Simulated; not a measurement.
**Cs2S (Pnma): the host for defect calculations**

Aim: the runs on the perfect crystal Cs2S (Pnma) that a defect calculation needs first.

Program: an electronic-structure code. Level of theory: plane-wave PAW DFT, LDA; single point of the host's primitive cell on a dense mesh, in the first sound run; inputs show where later runs differ. Results are calculated unless marked as measured.

### Step 1. Starting point

Symmetry: Pnma, No. 62, orthorhombic system. Conventional cell: a = 8.243 Å, b = 5.186 Å, c = 10.108 Å, α = 90.00°, β = 90.00°, γ = 90.00°. Nearest to Cs lie 5 S at 3.39 to 3.86 Å and 2 Cs at 3.87 Å. Nearest to Cs lie 4 S at 3.28 to 3.36 Å. Nearest to S lie 9 Cs at 3.28 to 3.86 Å. Farther neighbours and most contacts between anions are not listed.

### Step 2. Primitive cell on a dense mesh

A dense mesh gives the host's converged energy, against which the supercell's sampling is tested.

File dense/input.yaml:

```yaml
crystal:
  lattice:
    - [8.2428210144, 0.0, 0.0]
    - [0.0, 5.1862888707, 0.0]
    - [0.0, 0.0, 10.1080324961]
  atoms:
    - { symbol: Cs, position: [0.4705477449, 0.75, 0.3248253579] }
    - { symbol: Cs, position: [0.5294522551, 0.25, 0.6751746421] }
    - { symbol: Cs, position: [0.9705477449, 0.75, 0.1751746421] }
    - { symbol: Cs, position: [0.0294522551, 0.25, 0.8248253579] }
    - { symbol: Cs, position: [0.3536154441, 0.75, 0.9276789096] }
    - { symbol: Cs, position: [0.6463845559, 0.25, 0.0723210904] }
    - { symbol: Cs, position: [0.8536154441, 0.75, 0.5723210904] }
    - { symbol: Cs, position: [0.1463845559, 0.25, 0.4276789096] }
    - { symbol: S, position: [0.2578892914, 0.75, 0.6123920437] }
    - { symbol: S, position: [0.7421107086, 0.25, 0.3876079563] }
    - { symbol: S, position: [0.7578892914, 0.75, 0.8876079563] }
    - { symbol: S, position: [0.2421107086, 0.25, 0.1123920437] }
basis:
  ecutwfc: 520
  xc_grid: 2
hamiltonian:
  xc: lda
kpoints:
  mp_grid: { grid: [4, 6, 3] }
scf:
  occupations: { method: fermi_dirac, width: 0.01 }
  max_iter: 80
```

Launch:

```sh
$ dft run input.yaml --threads 4 --pin off --max-ram 7536MiB --backend cpu --events-out ev --progress --plain --runs-dir out
```

Numbers of over 12 decimals in the logs are rounded to 6 here.

What it wrote:

```text
Engine: dft, x86_64-unknown-linux-gnu
Pseudopotentials: kind: paw
Pseudopotential: Cs, paw, valence charge 9, recommended cutoff 420 eV (normal), Cs.paw
Pseudopotential: S, paw, valence charge 6, recommended cutoff 420 eV (normal), S.paw
Functional definition: SPW92
  exchange = slater_x
  correlation = pw_c
Crystal: 12 atoms, lattice volume = 432.115 Å³
Basis set: ecut = 520 eV, 11617 PW (Γ), exchange–correlation on 128×80×160 points (8 copies of the dense FFT grid, shifted against one another)
Bands: 60, of which v1, the nominal top of the filled ones, is band 48 counted from 1 (47 counted from 0)
Symmetry: 8 space group operations
Space group: Pnma (ITA 62), of the structure as read, at distance tolerance 7.6e-5 Å
k-points: 24 of 72
Non-local potential: Cs, projectors of the file, l = 0: 3, l = 1: 2, l = 2: 2, l = 3: 2
Non-local potential: S, projectors of the file, l = 0: 2, l = 1: 2, l = 2: 2
PAW form: soft (Blöchl's): semilocal exchange-correlation on the pseudo side does not see the compensation charge
PAW frozen core: Cs, regenerated for the run's functional, and the local potential with it (the file was generated under x = pbe(κ = 0.804, μ = 0.219515), c = pbe(β = 0.066725))
PAW frozen core: S, regenerated for the run's functional, and the local potential with it (the file was generated under x = pbe(κ = 0.804, μ = 0.219515), c = pbe(β = 0.066725))
PAW one-centre angular grid: Cs, 194 points (default); XC on 64 Gauss nodes
PAW one-centre angular grid: S, 110 points (default); XC on 64 Gauss nodes
Initial density: superposition of atomic densities (neutral atoms: chi_scale 0, normalization atom), corrected by the library's trained network
Initial wavefunctions: pseudopotential atomic-orbital guess
Functional: x = slater, c = lda
SCF iter   1: F=—  HF=-47530.684822 eV  |F-HF|=—  |Δ(HF+E_count)|=         —  Δρ=4.74e-3  dr2=1.64e-1  ethr=1.77e-3  ⟨swp⟩=13.6  Hψ=8874  notcnv=0  defer=2
preconditioner: auto → Resta (q_TF=auto, 2.123 Å⁻¹)  ε∞=3.7  [insulator: Δε(μ)=2.165 eV  Ē_g=9.754 eV  σ=0.010 eV  W_gap=1.00  n_scr=72 (ndim 8)  ℏωp=16.0 eV  f_vac=0.000  D(μ)=0.00/eV (n_scr^D=0)  ε∞_Penn≈3.7]
SCF iter   2: F=—  HF=-47530.645591 eV  |F-HF|=—  |Δ(HF+E_count)|=   3.92e-2  Δρ=2.27e-3  dr2=1.90e-2  ethr=1.71e-4  ⟨swp⟩=2.6  Hψ=2870  notcnv=0  defer=117
SCF iter   3: F=—  HF=-47530.641357 eV  |F-HF|=—  |Δ(HF+E_count)|=   4.23e-3  Δρ=7.73e-4  dr2=3.01e-3  ethr=1.97e-5  ⟨swp⟩=2.0  Hψ=2465  notcnv=0  defer=61
automatic band count: iteration 3 solves 57 bands in place of 60: the levels show a gap, and the empty bands left out lie too high to hold charge; the band table lists the bands solved (type scf.n_extra_bands for more)
SCF iter   4: F=—  HF=-47530.640900 eV  |F-HF|=—  |Δ(HF+E_count)|=   4.57e-4  Δρ=1.04e-4  dr2=6.11e-5  ethr=3.13e-6  ⟨swp⟩=2.0  Hψ=1593  notcnv=0  defer=61
SCF iter   5: F=—  HF=-47530.640838 eV  |F-HF|=—  |Δ(HF+E_count)|=   6.20e-5  Δρ=2.41e-5  dr2=2.85e-6  ethr=6.36e-8  ⟨swp⟩=2.7  Hψ=2460  notcnv=0  defer=61
SCF iter   6: F=-47530.640839 eV  HF=-47530.640839 eV  |F-HF|=1.62e-9  |Δ(HF+E_count)|=   1.62e-6  Δρ=3.26e-6  dr2=6.77e-8  ethr=4.50e-10  ⟨swp⟩=3.0  Hψ=3383  notcnv=0
SCF 1 converged in 6 iterations: F = -47530.640839 eV  dr2 = 6.77e-8
  greatest PAW one-centre occupation: 0.929 electrons in one spin orbital (limit 2), on the Cs atom at site 7 (counted from 0), in its partial waves of l = 0
SCF converged after 6 iterations
Free energy (F): -47530.640839 eV
Harris-Foulkes:  -47530.640839 eV  (|F-HF|=1.62e-9)
Internal energy: -47530.640839 eV  (E = F + TS)
E sigma→0 (E₀):  -47530.640839 eV
Fermi energy:    6.880753 eV
--- Per-component energies (eV) ---
  E_band       = -271.252482
  E_kinetic    = 1580.878621
  E_local      = -1995.141533  (includes V_loc(G=0)·N_el)
  E_nonlocal   = 378.789363
  E_hartree    = 674.614614
  E_xc         = -1777.845686
  E_vxc        = -1377.539176  (∫ρ·V_xc dr)
  E_paw        = -41498.629367  (= ΣΔE_a)
  E_vpaw       = -207.471651  (= ΣTr[D̂ρ^β])
  E_aug_tail   = 0.000002  (compensation charges beyond the density's cutoff)
  E_ewald      = -4896.084094
  E_core_change = 2.777240  (= ΣΔE_core)
  E_smearing   = -0.000000  (= −TS)
  E_closure    = 0.000000  (closes the sum)
  Σ components = -47530.640839   (vs F -47530.640839, Δ=0.00e0)
```

It took 5.2 s on 4 threads of Intel Xeon 6975P-C (Granite Rapids), shared host; peak memory 1.6 GiB.

### Step 3. Self-consistent run

This step: plane-wave PAW DFT, LDA; single point of the defect-free supercell, a test of its k-points.

System of this step: Cs2S (Pnma). The cell holds 48 atoms: 32 Cs and 16 S. Cell: a = 14.036 Å, b = 14.036 Å, c = 14.036 Å, α = 108.1°, β = 136.6°, γ = 87.9°.

File pristine.sampling/input.yaml:

```yaml
crystal:
  lattice:
    - [-8.2428210144, 5.1862888707, 10.1080324961]
    - [8.2428210144, -5.1862888707, 10.1080324961]
    - [8.2428210144, 5.1862888707, -10.1080324961]
  atoms:
    - { symbol: Cs, position: [0.037412679, 0.3976865514, 0.1102738724] }
    - { symbol: Cs, position: [0.037412679, 0.8976865514, 0.6102738724] }
    - { symbol: Cs, position: [0.537412679, 0.3976865514, 0.6102738724] }
    - { symbol: Cs, position: [0.537412679, 0.8976865514, 0.1102738724] }
    - { symbol: Cs, position: [0.462587321, 0.1023134486, 0.8897261276] }
    - { symbol: Cs, position: [0.462587321, 0.6023134486, 0.3897261276] }
    - { symbol: Cs, position: [0.962587321, 0.1023134486, 0.3897261276] }
    - { symbol: Cs, position: [0.962587321, 0.6023134486, 0.8897261276] }
    - { symbol: Cs, position: [0.462587321, 0.0728611935, 0.3602738724] }
    - { symbol: Cs, position: [0.462587321, 0.5728611935, 0.8602738724] }
    - { symbol: Cs, position: [0.962587321, 0.0728611935, 0.8602738724] }
    - { symbol: Cs, position: [0.962587321, 0.5728611935, 0.3602738724] }
    - { symbol: Cs, position: [0.037412679, 0.4271388065, 0.6397261276] }
    - { symbol: Cs, position: [0.037412679, 0.9271388065, 0.1397261276] }
    - { symbol: Cs, position: [0.537412679, 0.4271388065, 0.1397261276] }
    - { symbol: Cs, position: [0.537412679, 0.9271388065, 0.6397261276] }
    - { symbol: Cs, position: [0.3388394548, 0.1406471768, 0.551807722] }
    - { symbol: Cs, position: [0.3388394548, 0.6406471768, 0.051807722] }
    - { symbol: Cs, position: [0.8388394548, 0.1406471768, 0.051807722] }
    - { symbol: Cs, position: [0.8388394548, 0.6406471768, 0.551807722] }
    - { symbol: Cs, position: [0.1611605452, 0.3593528232, 0.448192278] }
    - { symbol: Cs, position: [0.1611605452, 0.8593528232, 0.948192278] }
    - { symbol: Cs, position: [0.6611605452, 0.3593528232, 0.948192278] }
    - { symbol: Cs, position: [0.6611605452, 0.8593528232, 0.448192278] }
    - { symbol: Cs, position: [0.1611605452, 0.2129682672, 0.801807722] }
    - { symbol: Cs, position: [0.1611605452, 0.7129682672, 0.301807722] }
    - { symbol: Cs, position: [0.6611605452, 0.2129682672, 0.301807722] }
    - { symbol: Cs, position: [0.6611605452, 0.7129682672, 0.801807722] }
    - { symbol: Cs, position: [0.3388394548, 0.2870317328, 0.198192278] }
    - { symbol: Cs, position: [0.3388394548, 0.7870317328, 0.698192278] }
    - { symbol: Cs, position: [0.8388394548, 0.2870317328, 0.698192278] }
    - { symbol: Cs, position: [0.8388394548, 0.7870317328, 0.198192278] }
    - { symbol: S, position: [0.1811960219, 0.4351406676, 0.0039446457] }
    - { symbol: S, position: [0.1811960219, 0.9351406676, 0.5039446457] }
    - { symbol: S, position: [0.6811960219, 0.4351406676, 0.5039446457] }
    - { symbol: S, position: [0.6811960219, 0.9351406676, 0.0039446457] }
    - { symbol: S, position: [0.3188039781, 0.0648593324, 0.9960553543] }
    - { symbol: S, position: [0.3188039781, 0.5648593324, 0.4960553543] }
    - { symbol: S, position: [0.8188039781, 0.0648593324, 0.4960553543] }
    - { symbol: S, position: [0.8188039781, 0.5648593324, 0.9960553543] }
    - { symbol: S, position: [0.3188039781, 0.3227486238, 0.7539446457] }
    - { symbol: S, position: [0.3188039781, 0.8227486238, 0.2539446457] }
    - { symbol: S, position: [0.8188039781, 0.3227486238, 0.2539446457] }
    - { symbol: S, position: [0.8188039781, 0.8227486238, 0.7539446457] }
    - { symbol: S, position: [0.1811960219, 0.1772513762, 0.2460553543] }
    - { symbol: S, position: [0.1811960219, 0.6772513762, 0.7460553543] }
    - { symbol: S, position: [0.6811960219, 0.1772513762, 0.7460553543] }
    - { symbol: S, position: [0.6811960219, 0.6772513762, 0.2460553543] }
basis:
  ecutwfc: 520
  xc_grid: 2
hamiltonian:
  xc: lda
kpoints:
  mp_grid: { grid: [1, 1, 1] }
scf:
  occupations: { method: fermi_dirac, width: 0.01 }
  max_iter: 80
```

What it wrote:

```text
[...]
Crystal: 48 atoms, lattice volume = 1728.459 Å³
Basis set: ecut = 520 eV, 46561 PW (Γ), exchange–correlation on 216×216×216 points (8 copies of the dense FFT grid, shifted against one another)
Bands: 240, of which v1, the nominal top of the filled ones, is band 192 counted from 1 (191 counted from 0)
Symmetry: 32 space group operations
[...]
k-points: 1
[...]
SCF iter   1: F=—  HF=-190122.564006 eV  |F-HF|=—  |Δ(HF+E_count)|=         —  Δρ=4.58e-3  dr2=5.81e-1  ethr=1.77e-3  ⟨swp⟩=9.0  Hψ=1194  notcnv=0  defer=25
[...]
SCF iter   6: F=-190122.406465 eV  HF=-190122.406465 eV  |F-HF|=2.08e-8  |Δ(HF+E_count)|=   4.96e-6  Δρ=2.80e-6  dr2=1.98e-7  ethr=2.60e-10  ⟨swp⟩=3.0  Hψ=607  notcnv=0
SCF 1 converged in 6 iterations: F = -190122.406465 eV  dr2 = 1.98e-7
[...]
SCF converged after 6 iterations
Free energy (F): -190122.406465 eV
[...]
Internal energy: -190122.406465 eV  (E = F + TS)
E sigma→0 (E₀):  -190122.406465 eV
Fermi energy:    6.855159 eV
[...]
```

It took 5 s on 4 threads; peak memory 2 GiB.

Numbers from this step:

```
energy over dense mesh : 0.003269 eV/atom
```

### Step 4. Defect free supercell relaxed from its symmetric sites

This cell, the one that will hold the defects, is built from the relaxed host. Its coarser k-points can move the atoms a little, so it is relaxed from the symmetric sites, as the reference for the test of stability.

This step: plane-wave PAW DFT, LDA; relaxation of the defect-free supercell from its symmetric sites.

pristine.symmetric/input.yaml, as its differences from pristine.sampling/input.yaml of step 3:

```diff
@@ -64 +64,12 @@
   max_iter: 80
+output:
+  forces: true
+relax:
+  f_tol: 0.01
+  max_steps: 60
+  escape_saddle: false
+checkpoint:
+  write: "../pristine.symmetric.run"
+  compress: false
+  write_wavefunctions: false
+  write_every: 100000
```

What it wrote:

```text
[... repeated set-up lines and file paths are left out, and long positions are rounded to six places ...]
[...]
Crystal: 48 atoms, lattice volume = 1728.459 Å³
Basis set: ecut = 520 eV, 46561 PW (Γ), exchange–correlation on 216×216×216 points (8 copies of the dense FFT grid, shifted against one another)
Bands: 240, of which v1, the nominal top of the filled ones, is band 192 counted from 1 (191 counted from 0)
Symmetry: 32 space group operations
[...]
k-points: 1
[...]
SCF iter   1: F=—  HF=-190122.564006 eV  |F-HF|=—  |Δ(HF+E_count)|=         —  Δρ=4.58e-3  dr2=5.81e-1  ethr=1.77e-3  ⟨swp⟩=9.0  Hψ=1194  notcnv=0  defer=25
[...]
SCF iter   6: F=-190122.406465 eV  HF=-190122.406465 eV  |F-HF|=1.41e-8  |Δ(HF+E_count)|=   4.97e-6  Δρ=2.79e-6  dr2=2.01e-7  ethr=6.51e-10  ⟨swp⟩=4.0  Hψ=787  notcnv=0
SCF 1 converged in 6 iterations: F = -190122.406465 eV  dr2 = 2.01e-7
[...]
relax step   1: F+E_penalty+E_count = -190122.40646536 eV  Δ(F+E_penalty+E_count) = +0.000e0 eV  max|allowed force component| = 2.941e-2 eV/Å  Δτ_max = 0.0000 Å  (6 SCF iters, dr2 threshold 2.50e-6 eV, accepted)
[... the SCF cycles and remarks between the steps are left out from here to the last step ...]
relax step   2: F+E_penalty+E_count = -190122.41339710 eV  Δ(F+E_penalty+E_count) = -6.932e-3 eV  max|allowed force component| = 1.206e-2 eV/Å  Δτ_max = 0.0099 Å  (6 SCF iters, accepted)
SCF iter   1: F=—  HF=-190122.414040 eV  |F-HF|=—  |Δ(HF+E_count)|=         —  Δρ=1.63e-4  dr2=5.32e-4  ethr=1.80e-6  ⟨swp⟩=6.0  Hψ=624  notcnv=0  defer=40
[...]
SCF iter   5: F=-190122.414929 eV  HF=-190122.414929 eV  |F-HF|=7.86e-9  |Δ(HF+E_count)|=   4.85e-8  Δρ=1.21e-6  dr2=4.36e-8  ethr=2.60e-11  ⟨swp⟩=4.0  Hψ=820  notcnv=0
SCF 3 converged in 5 iterations: F = -190122.414929 eV  dr2 = 4.36e-8
relax step   3: F+E_penalty+E_count = -190122.41492860 eV  Δ(F+E_penalty+E_count) = -1.531e-3 eV  max|allowed force component| = 3.531e-3 eV/Å  Δτ_max = 0.0084 Å  (5 SCF iters, accepted)
SCF converged after 5 iterations
Free energy (F): -190122.414929 eV
[...]
Internal energy: -190122.414929 eV  (E = F + TS)
E sigma→0 (E₀):  -190122.414929 eV
Fermi energy:    6.854393 eV
[...]
--- Forces (eV/Å), atoms counted from 1 ---
  atom   1  Cs     0.00252524     0.00000000     0.00130976
  atom   2  Cs     0.00252524     0.00000000     0.00130976
  atom   3  Cs     0.00252524    -0.00000000     0.00130976
  atom   4  Cs     0.00252524    -0.00000000     0.00130976
  atom   5  Cs    -0.00252524    -0.00000000    -0.00130976
  atom   6  Cs    -0.00252524    -0.00000000    -0.00130976
  atom   7  Cs    -0.00252524     0.00000000    -0.00130976
  atom   8  Cs    -0.00252524    -0.00000000    -0.00130976
  atom   9  Cs     0.00252524    -0.00000000    -0.00130976
  atom  10  Cs     0.00252524    -0.00000000    -0.00130976
  atom  11  Cs     0.00252524     0.00000000    -0.00130976
  atom  12  Cs     0.00252524     0.00000000    -0.00130976
  atom  13  Cs    -0.00252524    -0.00000000     0.00130976
  atom  14  Cs    -0.00252524    -0.00000000     0.00130976
  atom  15  Cs    -0.00252524     0.00000000     0.00130976
  atom  16  Cs    -0.00252524     0.00000000     0.00130976
  atom  17  Cs    -0.00029486    -0.00000000    -0.00079007
  atom  18  Cs    -0.00029486    -0.00000000    -0.00079007
  atom  19  Cs    -0.00029486    -0.00000000    -0.00079007
  atom  20  Cs    -0.00029486     0.00000000    -0.00079007
  atom  21  Cs     0.00029486     0.00000000     0.00079007
  atom  22  Cs     0.00029486     0.00000000     0.00079007
  atom  23  Cs     0.00029486    -0.00000000     0.00079007
  atom  24  Cs     0.00029486    -0.00000000     0.00079007
  atom  25  Cs    -0.00029486    -0.00000000     0.00079007
  atom  26  Cs    -0.00029486     0.00000000     0.00079007
  atom  27  Cs    -0.00029486     0.00000000     0.00079007
  atom  28  Cs    -0.00029486    -0.00000000     0.00079007
  atom  29  Cs     0.00029486    -0.00000000    -0.00079007
  atom  30  Cs     0.00029486    -0.00000000    -0.00079007
  atom  31  Cs     0.00029486    -0.00000000    -0.00079007
  atom  32  Cs     0.00029486    -0.00000000    -0.00079007
  atom  33  S      0.00353060     0.00000000    -0.00122559
  atom  34  S      0.00353060    -0.00000000    -0.00122559
  atom  35  S      0.00353060     0.00000000    -0.00122559
  atom  36  S      0.00353060     0.00000000    -0.00122559
  atom  37  S     -0.00353060    -0.00000000     0.00122559
  atom  38  S     -0.00353060    -0.00000000     0.00122559
  atom  39  S     -0.00353060    -0.00000000     0.00122559
  atom  40  S     -0.00353060     0.00000000     0.00122559
  atom  41  S      0.00353060     0.00000000     0.00122559
  atom  42  S      0.00353060     0.00000000     0.00122559
  atom  43  S      0.00353060    -0.00000000     0.00122559
  atom  44  S      0.00353060     0.00000000     0.00122559
  atom  45  S     -0.00353060    -0.00000000    -0.00122559
  atom  46  S     -0.00353060    -0.00000000    -0.00122559
  atom  47  S     -0.00353060    -0.00000000    -0.00122559
  atom  48  S     -0.00353060    -0.00000000    -0.00122559
  max |Σ_I F_I| component: 3.47e-18 eV/Å
--- Relaxed structure (3 steps of the walk, 3 accepted, 0 SCFs on fresh bases) ---
  F+E_penalty+E_count = -190122.41492860 eV   max|allowed force component| = 3.531e-3 eV/Å
  atoms:
    - { symbol: Cs, position: [0.038213, 0.398996, 0.110783] }
    - { symbol: Cs, position: [0.038213, 0.898996, 0.610783] }
    - { symbol: Cs, position: [0.538213, 0.398996, 0.610783] }
    - { symbol: Cs, position: [0.538213, 0.898996, 0.110783] }
    - { symbol: Cs, position: [0.461787, 0.101004, 0.889217] }
    - { symbol: Cs, position: [0.461787, 0.601004, 0.389217] }
    - { symbol: Cs, position: [0.961787, 0.101004, 0.389217] }
    - { symbol: Cs, position: [0.961787, 0.601004, 0.889217] }
    - { symbol: Cs, position: [0.461787, 0.072570, 0.360783] }
    - { symbol: Cs, position: [0.461787, 0.572570, 0.860783] }
    - { symbol: Cs, position: [0.961787, 0.072570, 0.860783] }
    - { symbol: Cs, position: [0.961787, 0.572570, 0.360783] }
    - { symbol: Cs, position: [0.038213, 0.427430, 0.639217] }
    - { symbol: Cs, position: [0.038213, 0.927430, 0.139217] }
    - { symbol: Cs, position: [0.538213, 0.427430, 0.139217] }
    - { symbol: Cs, position: [0.538213, 0.927430, 0.639217] }
    - { symbol: Cs, position: [0.338422, 0.140982, 0.552559] }
    - { symbol: Cs, position: [0.338422, 0.640982, 0.052559] }
    - { symbol: Cs, position: [0.838422, 0.140982, 0.052559] }
    - { symbol: Cs, position: [0.838422, 0.640982, 0.552559] }
    - { symbol: Cs, position: [0.161578, 0.359018, 0.447441] }
    - { symbol: Cs, position: [0.161578, 0.859018, 0.947441] }
    - { symbol: Cs, position: [0.661578, 0.359018, 0.947441] }
    - { symbol: Cs, position: [0.661578, 0.859018, 0.447441] }
    - { symbol: Cs, position: [0.161578, 0.214137, 0.802559] }
    - { symbol: Cs, position: [0.161578, 0.714137, 0.302559] }
    - { symbol: Cs, position: [0.661578, 0.214137, 0.302559] }
    - { symbol: Cs, position: [0.661578, 0.714137, 0.802559] }
    - { symbol: Cs, position: [0.338422, 0.285863, 0.197441] }
    - { symbol: Cs, position: [0.338422, 0.785863, 0.697441] }
    - { symbol: Cs, position: [0.838422, 0.285863, 0.697441] }
    - { symbol: Cs, position: [0.838422, 0.785863, 0.197441] }
    - { symbol: S, position: [0.181675, 0.435156, 0.003481] }
    - { symbol: S, position: [0.181675, 0.935156, 0.503481] }
    - { symbol: S, position: [0.681675, 0.435156, 0.503481] }
    - { symbol: S, position: [0.681675, 0.935156, 0.003481] }
    - { symbol: S, position: [0.318325, 0.064844, 0.996519] }
    - { symbol: S, position: [0.318325, 0.564844, 0.496519] }
    - { symbol: S, position: [0.818325, 0.064844, 0.496519] }
    - { symbol: S, position: [0.818325, 0.564844, 0.996519] }
    - { symbol: S, position: [0.318325, 0.321806, 0.753481] }
    - { symbol: S, position: [0.318325, 0.821806, 0.253481] }
    - { symbol: S, position: [0.818325, 0.321806, 0.253481] }
    - { symbol: S, position: [0.818325, 0.821806, 0.753481] }
    - { symbol: S, position: [0.181675, 0.178194, 0.246519] }
    - { symbol: S, position: [0.181675, 0.678194, 0.746519] }
    - { symbol: S, position: [0.681675, 0.178194, 0.746519] }
    - { symbol: S, position: [0.681675, 0.678194, 0.246519] }
```

Run time: 13 s. Hardware: 4 threads; peak memory 2.1 GiB; 50 s of CPU time.

The steps of the relaxation:

```
step  energy less that of the first step (eV)  largest force component (eV/Å)
   1                                   0.0000                          0.0294
   2                                  -0.0069                          0.0121
   3                                  -0.0085                          0.0035
```

The run keeps the 32 symmetry operations that it works with, so distortions that break them were not tested.

The atoms that moved most (Å):

```
atom      dx     dy      dz  length
Cs12   0.008  0.000  -0.016   0.018
Cs15  -0.008  0.000   0.016   0.018
Cs10   0.008  0.000  -0.016   0.018
 Cs9   0.008  0.000  -0.016   0.018
Cs14  -0.008  0.000   0.016   0.018
Cs13  -0.008  0.000   0.016   0.018
Cs11   0.008  0.000  -0.016   0.018
Cs16  -0.008  0.000   0.016   0.018
```

First to last step the energy falls by 0.008 eV; the largest move, 0.018 Å, is that of Cs12 and 15 other atoms alike.

(Part 1 of 2 ends here.)

[Logs are printed without paths, hosts, clocks, repeated set-up lines and the standing remarks that a program may print on its own settings, such as how far it seeks lower states.]

[Hosts, paths, dates, database ids (printed as entryN), source tags and the programs' standing remarks are cut or masked in the printed files.]

[Runs of the host that timed out are not shown.]

[For some hosts the program warned that the k-mesh of the response run may be too coarse for force constants and the static dielectric constant; such warnings are not always shown.]

[The program warned that the k-mesh of a response run behind this text may be too coarse: force constants, and the static dielectric constant and all else formed from them, are not shown converged.]
